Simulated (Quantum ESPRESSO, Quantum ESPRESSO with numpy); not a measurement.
# Strain and the band edges of MgO

Aim: how do the band edges of MgO move and split under small strains? The cell was relaxed beforehand at this level; its volume lies 2.8 % under that of the starting entry.

Program: Quantum ESPRESSO 7.5. Level of theory: DFT PBEsol, scalar-relativistic, plane waves, PseudoDojo stringent norm-conserving pseudopotentials. Results are calculated unless marked as measured.

Report form: the programs' logs are mostly left out.

## Step 1: The starting structure

It takes space group P-6m2 (No. 187, hexagonal). Conventional cell: a = 2.909 Å, b = 2.909 Å, c = 2.657 Å, α = 90.00°, β = 90.00°, γ = 120.00°. Nearest to Mg lie 6 O at 2.14 Å. Nearest to O lie 6 Mg at 2.14 Å. Farther neighbours and most contacts between anions are not listed.

## Step 2: Ground state

The self-consistent density of the unstrained cell, on which its band runs build.

Input file scf.in:

```
&control
   calculation = 'scf'
   prefix = 'x'
   outdir = './tmp'
   pseudo_dir = './pseudo'
   tprnfor = .true.
   tstress = .true.
/
&system
   ibrav = 0
   nat = 2
   ntyp = 2
   ecutwfc = 92.0
   occupations = 'fixed'
   nbnd = 10
/
&electrons
   conv_thr = 1.0d-12
   mixing_beta = 0.7
   electron_maxstep = 100
/
ATOMIC_SPECIES
 Mg     24.3050  Mg.upf
 O      15.9990  O.upf
CELL_PARAMETERS angstrom
     2.909391912    0.000000000    0.000000000
    -1.454695956    2.519607305    0.000000000
     0.000000000    0.000000000    2.657496193
ATOMIC_POSITIONS crystal
 Mg     0.000000000   0.000000000   0.000000000
 O      0.333333333   0.666666667   0.500000000
K_POINTS automatic
 9 9 8 0 0 0
```

Started as:

```
$ OMP_NUM_THREADS=1 mpirun -n 4 pw.x -nk 4 -in scf.in > scf.out
```

It took 5.7 s on 4 MPI ranks of Arm Neoverse V1, shared host; peak memory 0.08 GiB; 22 s of CPU time.

A gap read on the k-mesh alone can miss the band edges.

This step gave:

| Property | Result |
| --- | --- |
| free energy | -2065.4424 eV |
| energy per atom | -1032.7212 eV |
| volume per atom | 9.740 Å³ |
| pressure | -0.003667 GPa |
| gap on the ground-state mesh | 3.152 eV |

At this level the gap is 3.15 eV on the k-mesh of the self-consistent run, which can miss the band edges.

## Step 3: Effective masses

The curvature is taken from levels at small steps around each extremum, in 13 directions and at two step lengths.

Input file bands.in:

```
&control
  verbosity = 'high'
   calculation = 'bands'
   prefix = 'x'
   outdir = './tmp'
   pseudo_dir = './pseudo'
/
&system
  nbnd = 16
   ibrav = 0
   nat = 2
   ntyp = 2
   ecutwfc = 92.0
   occupations = 'fixed'
/
&electrons
  diago_full_acc = .true.
  diago_thr_init = 1.0d-9
   conv_thr = 1.0d-12
   mixing_beta = 0.7
   electron_maxstep = 100
/
ATOMIC_SPECIES
 Mg     24.3050  Mg.upf
 O      15.9990  O.upf
CELL_PARAMETERS angstrom
     2.909391912    0.000000000    0.000000000
    -1.454695956    2.519607305    0.000000000
     0.000000000    0.000000000    2.657496193
ATOMIC_POSITIONS crystal
 Mg     0.000000000   0.000000000   0.000000000
 O      0.333333333   0.666666667   0.500000000
K_POINTS crystal
 159
   0.000000000  0.000000000  0.000000000 1
   0.003704353 -0.001852176  0.000000000 1
   0.000000000  0.003208064  0.000000000 1
   0.000000000  0.000000000  0.003383629 1
   0.002619373  0.000958757  0.000000000 1
   0.002619373 -0.003578130  0.000000000 1
   0.002619373 -0.001309687  0.002392587 1
   0.002619373 -0.001309687 -0.002392587 1
      [... 151 more points cut here ...]
```

Started as:

```
$ OMP_NUM_THREADS=1 mpirun -n 4 pw.x -nk 4 -in bands.in > bands.out
```

It took 8.4 s on 4 MPI ranks; peak memory 0.08 GiB; 33 s of CPU time.

Numbers from this step:

* gap: 3.152 eV
* least direct gap at the extrema: 3.570 eV

Principal masses from central differences at 0.008 and 0.03 1/Å; none where several bands meet, where no mass tensor could be fitted or where the gap at the point is too small for a parabola; 0.04 and 0.08 1/Å away from Γ, extrapolated to zero step, since the plane-wave count jumps with k. Band extrema:

```
      band  point      k1      k2    k3  valleys in the zone  degeneracy  E - E_VBM (eV)  direct gap there (eV)  m1 (m_e)  m2 (m_e)  m3 (m_e)  DOS mass of one valley (m_e)  conductivity mass (m_e)  non-parabolicity (1/eV)
conduction      Γ       0       0     0                    1           1           3.152                   3.57     0.291      0.31      0.31                         0.304                    0.304                        -
   valence      K  0.3333  0.3333     0                    2           1               0                  8.512     0.463      11.9      11.9                          4.03                     1.29                        -
   valence      A       0       0  -0.5                    1           2         -0.0866                  8.518         -         -         -                             -                        -                        -
```

The refined gap is 3.152 eV, within a few meV of the value on the ground-state mesh.

## Step 4: Ground state of the strained cell: uniform, +1 %

Uniform scaling of the cell gives the volume potentials and the stiffness against it.

The cell differs from the one that the last finished run ended in (a 2.909 → 2.938 Å, b 2.909 → 2.938 Å, c 2.657 → 2.684 Å).

Edit scf.in of step 2 so:

```diff
@@ -17,3 +17,3 @@
 &electrons
-   conv_thr = 1.0d-12
+   conv_thr = 1.0d-10
    mixing_beta = 0.7
@@ -25,5 +25,5 @@
 CELL_PARAMETERS angstrom
-     2.909391912    0.000000000    0.000000000
-    -1.454695956    2.519607305    0.000000000
-     0.000000000    0.000000000    2.657496193
+     2.938485831    0.000000000    0.000000000
+    -1.469242915    2.544803378    0.000000000
+     0.000000000    0.000000000    2.684071155
 ATOMIC_POSITIONS crystal
@@ -32,2 +32,2 @@
 K_POINTS automatic
- 9 9 8 0 0 0
+ 6 6 6 0 0 0
```

Started as:

```
$ OMP_NUM_THREADS=1 mpirun -n 4 pw.x -nk 4 -in scf.in > scf.out
```

Run time: 3.1 s. Hardware: 4 MPI ranks; peak memory 0.22 GiB; 11 s of CPU time.

The run ends at a pressure of -4.11 GPa.

## Step 5: Strained cell: uniform, +1 %

The levels at the band extrema in this cell.

Input file bands.in:

```
&control
  verbosity = 'high'
   calculation = 'bands'
   prefix = 'x'
   outdir = './tmp'
   pseudo_dir = './pseudo'
/
&system
  nbnd = 14
   ibrav = 0
   nat = 2
   ntyp = 2
   ecutwfc = 92.0
   occupations = 'fixed'
/
&electrons
  diago_full_acc = .true.
  diago_thr_init = 1.0d-9
   conv_thr = 1.0d-10
   mixing_beta = 0.7
   electron_maxstep = 100
/
ATOMIC_SPECIES
 Mg     24.3050  Mg.upf
 O      15.9990  O.upf
CELL_PARAMETERS angstrom
     2.938485831    0.000000000    0.000000000
    -1.469242915    2.544803378    0.000000000
     0.000000000    0.000000000    2.684071155
ATOMIC_POSITIONS crystal
 Mg     0.000000000   0.000000000   0.000000000
 O      0.333333333   0.666666667   0.500000000
K_POINTS crystal
 2
   0.000000000  0.000000000  0.000000000 1
   0.333333333  0.333333333  0.000000000 1
```

Started as:

```
$ OMP_NUM_THREADS=1 mpirun -n 4 pw.x -nk 4 -in bands.in > bands.out
```

Wall time 1.1 s (4 MPI ranks); peak memory 0.22 GiB.

From the highest filled level of the list; bands 1 to 8 are filled. Levels at the listed points:

| k1 | k2 | k3 | band 6 (eV) | band 7 (eV) | band 8 (eV) | band 9 (eV) | band 10 (eV) | band 11 (eV) |
| --- | --- | --- | --- | --- | --- | --- | --- | --- |
| 0 | 0 | 0 | -0.5852 | -0.5852 | -0.411 | 2.927 | 11.81 | 15.51 |
| 0.3333 | 0.3333 | 0 | -3.699 | -3.685 | 0 | 8.352 | 11.22 | 11.41 |

## Step 6: Ground state of the strained cell: uniform, -1 %

The opposite sign, so that central differences cancel the even orders.

The cell differs from the one that the last finished run ended in (a 2.938 → 2.880 Å, b 2.938 → 2.880 Å, c 2.684 → 2.631 Å).

Edit scf.in of step 4 so:

```diff
@@ -25,5 +25,5 @@
 CELL_PARAMETERS angstrom
-     2.938485831    0.000000000    0.000000000
-    -1.469242915    2.544803378    0.000000000
-     0.000000000    0.000000000    2.684071155
+     2.880297993    0.000000000    0.000000000
+    -1.440148996    2.494411232    0.000000000
+     0.000000000    0.000000000    2.630921231
 ATOMIC_POSITIONS crystal
```

Started as:

```
$ OMP_NUM_THREADS=1 mpirun -n 4 pw.x -nk 4 -in scf.in > scf.out
```

Elapsed: 3.1 s, on 4 MPI ranks; peak memory 0.22 GiB.

The run ends at a pressure of 4.67 GPa.

## Step 7: Strained cell: uniform, -1 %

Edit bands.in of step 5 so:

```diff
@@ -26,5 +26,5 @@
 CELL_PARAMETERS angstrom
-     2.938485831    0.000000000    0.000000000
-    -1.469242915    2.544803378    0.000000000
-     0.000000000    0.000000000    2.684071155
+     2.880297993    0.000000000    0.000000000
+    -1.440148996    2.494411232    0.000000000
+     0.000000000    0.000000000    2.630921231
 ATOMIC_POSITIONS crystal
```

Started as:

```
$ OMP_NUM_THREADS=1 mpirun -n 4 pw.x -nk 4 -in bands.in > bands.out
```

It took 1 s on 4 MPI ranks; peak memory 0.22 GiB; 3.6 s of CPU time.

From the highest filled level of the list; bands 1 to 8 are filled. Levels at the listed points:

| k1 | k2 | k3 | band 6 (eV) | band 7 (eV) | band 8 (eV) | band 9 (eV) | band 10 (eV) | band 11 (eV) |
| --- | --- | --- | --- | --- | --- | --- | --- | --- |
| 0 | 0 | 0 | -0.6298 | -0.6298 | -0.4244 | 3.385 | 12.01 | 16.01 |
| 0.3333 | 0.3333 | 0 | -3.936 | -3.896 | 0 | 8.673 | 11.91 | 12.08 |

## Step 8: Ground state of the strained cell: along x, +1 %

A stretch along x gives the potentials and stresses for that axis.

The cell differs from the one that the last finished run ended in (a 2.880 → 2.938 Å, b 2.880 → 2.917 Å, c 2.631 → 2.657 Å, γ 120.0 → 120.2°).

Input file relax.in:

```
&control
   calculation = 'relax'
   prefix = 'x'
   outdir = './tmp'
   pseudo_dir = './pseudo'
   tprnfor = .true.
   tstress = .true.
   forc_conv_thr = 1.5d-04
   etot_conv_thr = 1.0d-06
   nstep = 40
/
&system
   ibrav = 0
   nat = 2
   ntyp = 2
   ecutwfc = 92.0
   occupations = 'fixed'
   nbnd = 10
/
&electrons
   conv_thr = 1.0d-10
   mixing_beta = 0.7
   electron_maxstep = 100
/
&ions
/
ATOMIC_SPECIES
 Mg     24.3050  Mg.upf
 O      15.9990  O.upf
CELL_PARAMETERS angstrom
     2.938485831    0.000000000    0.000000000
    -1.469242915    2.519607305    0.000000000
     0.000000000    0.000000000    2.657496193
ATOMIC_POSITIONS crystal
 Mg     0.000000000   0.000000000   0.000000000
 O      0.333333333   0.666666667   0.500000000
K_POINTS automatic
 6 6 6 0 0 0
```

Started as:

```
$ OMP_NUM_THREADS=1 mpirun -n 4 pw.x -nk 4 -in relax.in > relax.out
```

Elapsed: 4.4 s, on 4 MPI ranks; peak memory 0.22 GiB; 17 s of CPU time.

No atom moved by 0.005 Å in the relaxation.

## Step 9: Strained cell: along x, +1 %

Edit bands.in of step 7 so:

```diff
@@ -26,5 +26,5 @@
 CELL_PARAMETERS angstrom
-     2.880297993    0.000000000    0.000000000
-    -1.440148996    2.494411232    0.000000000
-     0.000000000    0.000000000    2.630921231
+     2.938485831    0.000000000    0.000000000
+    -1.469242915    2.519607305    0.000000000
+     0.000000000    0.000000000    2.657496193
 ATOMIC_POSITIONS crystal
```

Started as:

```
$ OMP_NUM_THREADS=1 mpirun -n 4 pw.x -nk 4 -in bands.in > bands.out
```

It took 1.1 s on 4 MPI ranks; peak memory 0.22 GiB.

From the highest filled level of the list; bands 1 to 8 are filled. Levels at the listed points:

| k1 | k2 | k3 | band 6 (eV) | band 7 (eV) | band 8 (eV) | band 9 (eV) | band 10 (eV) | band 11 (eV) |
| --- | --- | --- | --- | --- | --- | --- | --- | --- |
| 0 | 0 | 0 | -0.6898 | -0.6354 | -0.4058 | 3.047 | 11.87 | 15.45 |
| 0.3333 | 0.3333 | 0 | -3.824 | -3.807 | 0 | 8.417 | 11.36 | 11.66 |

## Step 10: Ground state of the strained cell: along x, -1 %

The same strain reversed: the difference of the two runs gives the linear term.

The cell differs from the one that the last finished run ended in (a 2.938 → 2.880 Å, b 2.917 → 2.902 Å, γ 120.2 → 119.8°).

Edit relax.in of step 8 so:

```diff
@@ -30,4 +30,4 @@
 CELL_PARAMETERS angstrom
-     2.938485831    0.000000000    0.000000000
-    -1.469242915    2.519607305    0.000000000
+     2.880297993    0.000000000    0.000000000
+    -1.440148996    2.519607305    0.000000000
      0.000000000    0.000000000    2.657496193
```

Started as:

```
$ OMP_NUM_THREADS=1 mpirun -n 4 pw.x -nk 4 -in relax.in > relax.out
```

Wall time 8.9 s (4 MPI ranks); peak memory 0.22 GiB; 35 s of CPU time.

Hardly anything moved in the relaxation; the energy changed by under 0.2 meV an atom.

## Step 11: Strained cell: along x, -1 %

Edit bands.in of step 9 so:

```diff
@@ -26,8 +26,8 @@
 CELL_PARAMETERS angstrom
-     2.938485831    0.000000000    0.000000000
-    -1.469242915    2.519607305    0.000000000
+     2.880297993    0.000000000    0.000000000
+    -1.440148996    2.519607305    0.000000000
      0.000000000    0.000000000    2.657496193
 ATOMIC_POSITIONS crystal
- Mg     0.000000000   0.000000000   0.000000000
- O      0.333333333   0.666666667   0.500000000
+ Mg     0.000048429   0.000096858   0.000000000
+ O      0.333284904   0.666569808   0.500000000
 K_POINTS crystal
```

Started as:

```
$ OMP_NUM_THREADS=1 mpirun -n 4 pw.x -nk 4 -in bands.in > bands.out
```

It took 0.99 s on 4 MPI ranks; peak memory 0.22 GiB; 3.6 s of CPU time.

From the highest filled level of the list; bands 1 to 8 are filled. Levels at the listed points:

```csv
k1,k2,k3,band 6 (eV),band 7 (eV),band 8 (eV),band 9 (eV),band 10 (eV),band 11 (eV)
0,0,0,-0.5798,-0.5206,-0.4303,3.254,11.95,15.83
0.3333,0.3333,0,-3.804,-3.774,0,8.602,11.76,11.82
```

## Step 12: Ground state of the strained cell: along z, +1 %

A stretch along z gives the potentials and stresses for that axis.

The cell differs from the one that the last finished run ended in (a 2.880 → 2.909 Å, b 2.902 → 2.909 Å, c 2.657 → 2.684 Å, γ 119.8 → 120.0°).

Edit scf.in of step 6 so:

```diff
@@ -25,5 +25,5 @@
 CELL_PARAMETERS angstrom
-     2.880297993    0.000000000    0.000000000
-    -1.440148996    2.494411232    0.000000000
-     0.000000000    0.000000000    2.630921231
+     2.909391912    0.000000000    0.000000000
+    -1.454695956    2.519607305    0.000000000
+     0.000000000    0.000000000    2.684071155
 ATOMIC_POSITIONS crystal
```

Started as:

```
$ OMP_NUM_THREADS=1 mpirun -n 4 pw.x -nk 4 -in scf.in > scf.out
```

It took 2.8 s on 4 MPI ranks; peak memory 0.22 GiB.

The run ends at a pressure of -1.66 GPa.

## Step 13: Strained cell: along z, +1 %

Edit bands.in of step 11 so:

```diff
@@ -26,8 +26,8 @@
 CELL_PARAMETERS angstrom
-     2.880297993    0.000000000    0.000000000
-    -1.440148996    2.519607305    0.000000000
-     0.000000000    0.000000000    2.657496193
+     2.909391912    0.000000000    0.000000000
+    -1.454695956    2.519607305    0.000000000
+     0.000000000    0.000000000    2.684071155
 ATOMIC_POSITIONS crystal
- Mg     0.000048429   0.000096858   0.000000000
- O      0.333284904   0.666569808   0.500000000
+ Mg     0.000000000   0.000000000   0.000000000
+ O      0.333333333   0.666666667   0.500000000
 K_POINTS crystal
```

Started as:

```
$ OMP_NUM_THREADS=1 mpirun -n 4 pw.x -nk 4 -in bands.in > bands.out
```

Wall time 0.98 s (4 MPI ranks); peak memory 0.22 GiB; 3.6 s of CPU time.

From the highest filled level of the list; bands 1 to 8 are filled. Levels at the listed points:

```csv
k1,k2,k3,band 6 (eV),band 7 (eV),band 8 (eV),band 9 (eV),band 10 (eV),band 11 (eV)
0,0,0,-0.4751,-0.4751,-0.4357,3.124,11.89,15.89
0.3333,0.3333,0,-3.671,-3.662,0,8.531,11.57,11.61
```

## Step 14: Ground state of the strained cell: along z, -1 %

The cell differs from the one that the last finished run ended in (c 2.684 → 2.631 Å).

Edit scf.in of step 12 so:

```diff
@@ -27,3 +27,3 @@
     -1.454695956    2.519607305    0.000000000
-     0.000000000    0.000000000    2.684071155
+     0.000000000    0.000000000    2.630921231
 ATOMIC_POSITIONS crystal
```

Started as:

```
$ OMP_NUM_THREADS=1 mpirun -n 4 pw.x -nk 4 -in scf.in > scf.out
```

Elapsed: 2.8 s, on 4 MPI ranks; peak memory 0.22 GiB; 11 s of CPU time.

The run ends at a pressure of 1.74 GPa.

## Step 15: Strained cell: along z, -1 %

Edit bands.in of step 13 so:

```diff
@@ -28,3 +28,3 @@
     -1.454695956    2.519607305    0.000000000
-     0.000000000    0.000000000    2.684071155
+     0.000000000    0.000000000    2.630921231
 ATOMIC_POSITIONS crystal
```

Started as:

```
$ OMP_NUM_THREADS=1 mpirun -n 4 pw.x -nk 4 -in bands.in > bands.out
```

The job ended after 1 s (4 MPI ranks; peak memory 0.22 GiB; 3.6 s of CPU time).

From the highest filled level of the list; bands 1 to 8 are filled. Levels at the listed points:

| k1 | k2 | k3 | band 6 (eV) | band 7 (eV) | band 8 (eV) | band 9 (eV) | band 10 (eV) | band 11 (eV) |
| --- | --- | --- | --- | --- | --- | --- | --- | --- |
| 0 | 0 | 0 | -0.7446 | -0.7446 | -0.4002 | 3.169 | 11.93 | 15.62 |
| 0.3333 | 0.3333 | 0 | -3.95 | -3.936 | 0 | 8.482 | 11.51 | 11.91 |

## Step 16: Deformation potentials

Levels of different cells share no zero. Differences between bands need none; single edges are taken against the potential at the nuclei and a deep semicore band.

This step: DFT PBEsol, scalar-relativistic, plane waves, PseudoDojo stringent norm-conserving pseudopotentials (Quantum ESPRESSO with numpy post-processing).

Numbers from this step:

- modulus for uniform scaling (Voigt): 146.2 GPa
- conduction volume potential: -4.871 eV, from the deepest semicore band
- valence volume potential: 2.77 eV, from the deepest semicore band
- longitudinal constants: 336.1, 336.1, 559.1 GPa, along x, y and z of the run's Cartesian frame, ions relaxed
- effective acoustic potentials: 5.26, 5.12 eV, electrons and holes, as the scattering model takes them: the volume part, with a shear part where a uniaxial potential or b and d were obtained; below cubic symmetry the r.m.s. over the strain directions that were run, each counted once
- bulk modulus: 144.6 GPa
- volume deformation potential of the gap: -7.642 eV, dE_gap/dlnV
- pressure coefficient of the gap: 55.3 meV/GPa

Central differences at +-0.01; hydro per unit volume strain; mean over a degenerate set; potential at the nuclei: smooth potential under a Gaussian of 0.2 Å, mean over atoms; neither reference gives absolute potentials. Deformation, by row:

```
strain        band  point  kx (Å⁻¹)  ky (Å⁻¹)  kz (Å⁻¹)  dE/d(strain), from the electrostatic potential at the nuclei (eV)  the same from the deepest semicore band (eV)  lowest branch less the mean (eV)  highest branch less the mean (eV)
 hydro  conduction      Γ         0         0         0                                                             -5.944                                        -4.871                                 -                                  -
 hydro     valence      K      0.72    -1.247         0                                                              1.698                                          2.77                                 -                                  -
    xx  conduction      Γ         0         0         0                                                             -5.213                                        -4.248                                 -                                  -
    xx     valence      K      0.72    -1.247         0                                                              5.135                                           6.1                                 -                                  -
    zz  conduction      Γ         0         0         0                                                             -7.393                                        -6.104                                 -                                  -
    zz     valence      K      0.72    -1.247         0                                                             -5.181                                        -3.892                                 -                                  -
```

One per cent more volume, by uniform scaling, moves the gap of 3.15 eV by -76 meV.

## Step 17: Outcome

```json
{
 "modulus for uniform scaling (Voigt)": "146.2 GPa",
 "conduction volume potential": "-4.871 eV, from the deepest semicore band",
 "valence volume potential": "2.77 eV, from the deepest semicore band",
 "longitudinal constants": "336.1, 336.1, 559.1 GPa, along x, y and z of the run's Cartesian frame, ions relaxed",
 "effective acoustic potentials": "5.26, 5.12 eV, electrons and holes, as the scattering model takes them: the volume part, with a shear part where a uniaxial potential or b and d were obtained; below cubic symmetry the r.m.s. over the strain directions that were run, each counted once",
 "bulk modulus": "144.6 GPa",
 "volume deformation potential of the gap": "-7.642 eV, dE_gap/dlnV",
 "pressure coefficient of the gap": "55.3 meV/GPa"
}
```

**Reading.** The gap changes by -7.64 eV per unit of uniform volume strain, and by 55 meV per GPa of hydrostatic pressure. Uniform shrinking of the cell opens the gap. Differences between bands need no reference. Shifts of a single edge depend on the reference, and neither one used here is absolute. Below cubic symmetry pressure strains the axes unequally, so the pressure coefficient is built from the potentials along the axes and differs from −a/B.

[Launcher and loader lines and one remark on files are left out of these logs.]

[Logs are printed without paths, hosts, clocks, repeated set-up lines and the standing remarks that a program may print on its own settings, such as how far it seeks lower states.]

[Hosts, paths, dates, database ids (printed as entryN), source tags and the programs' standing remarks are cut or masked in the printed files.]
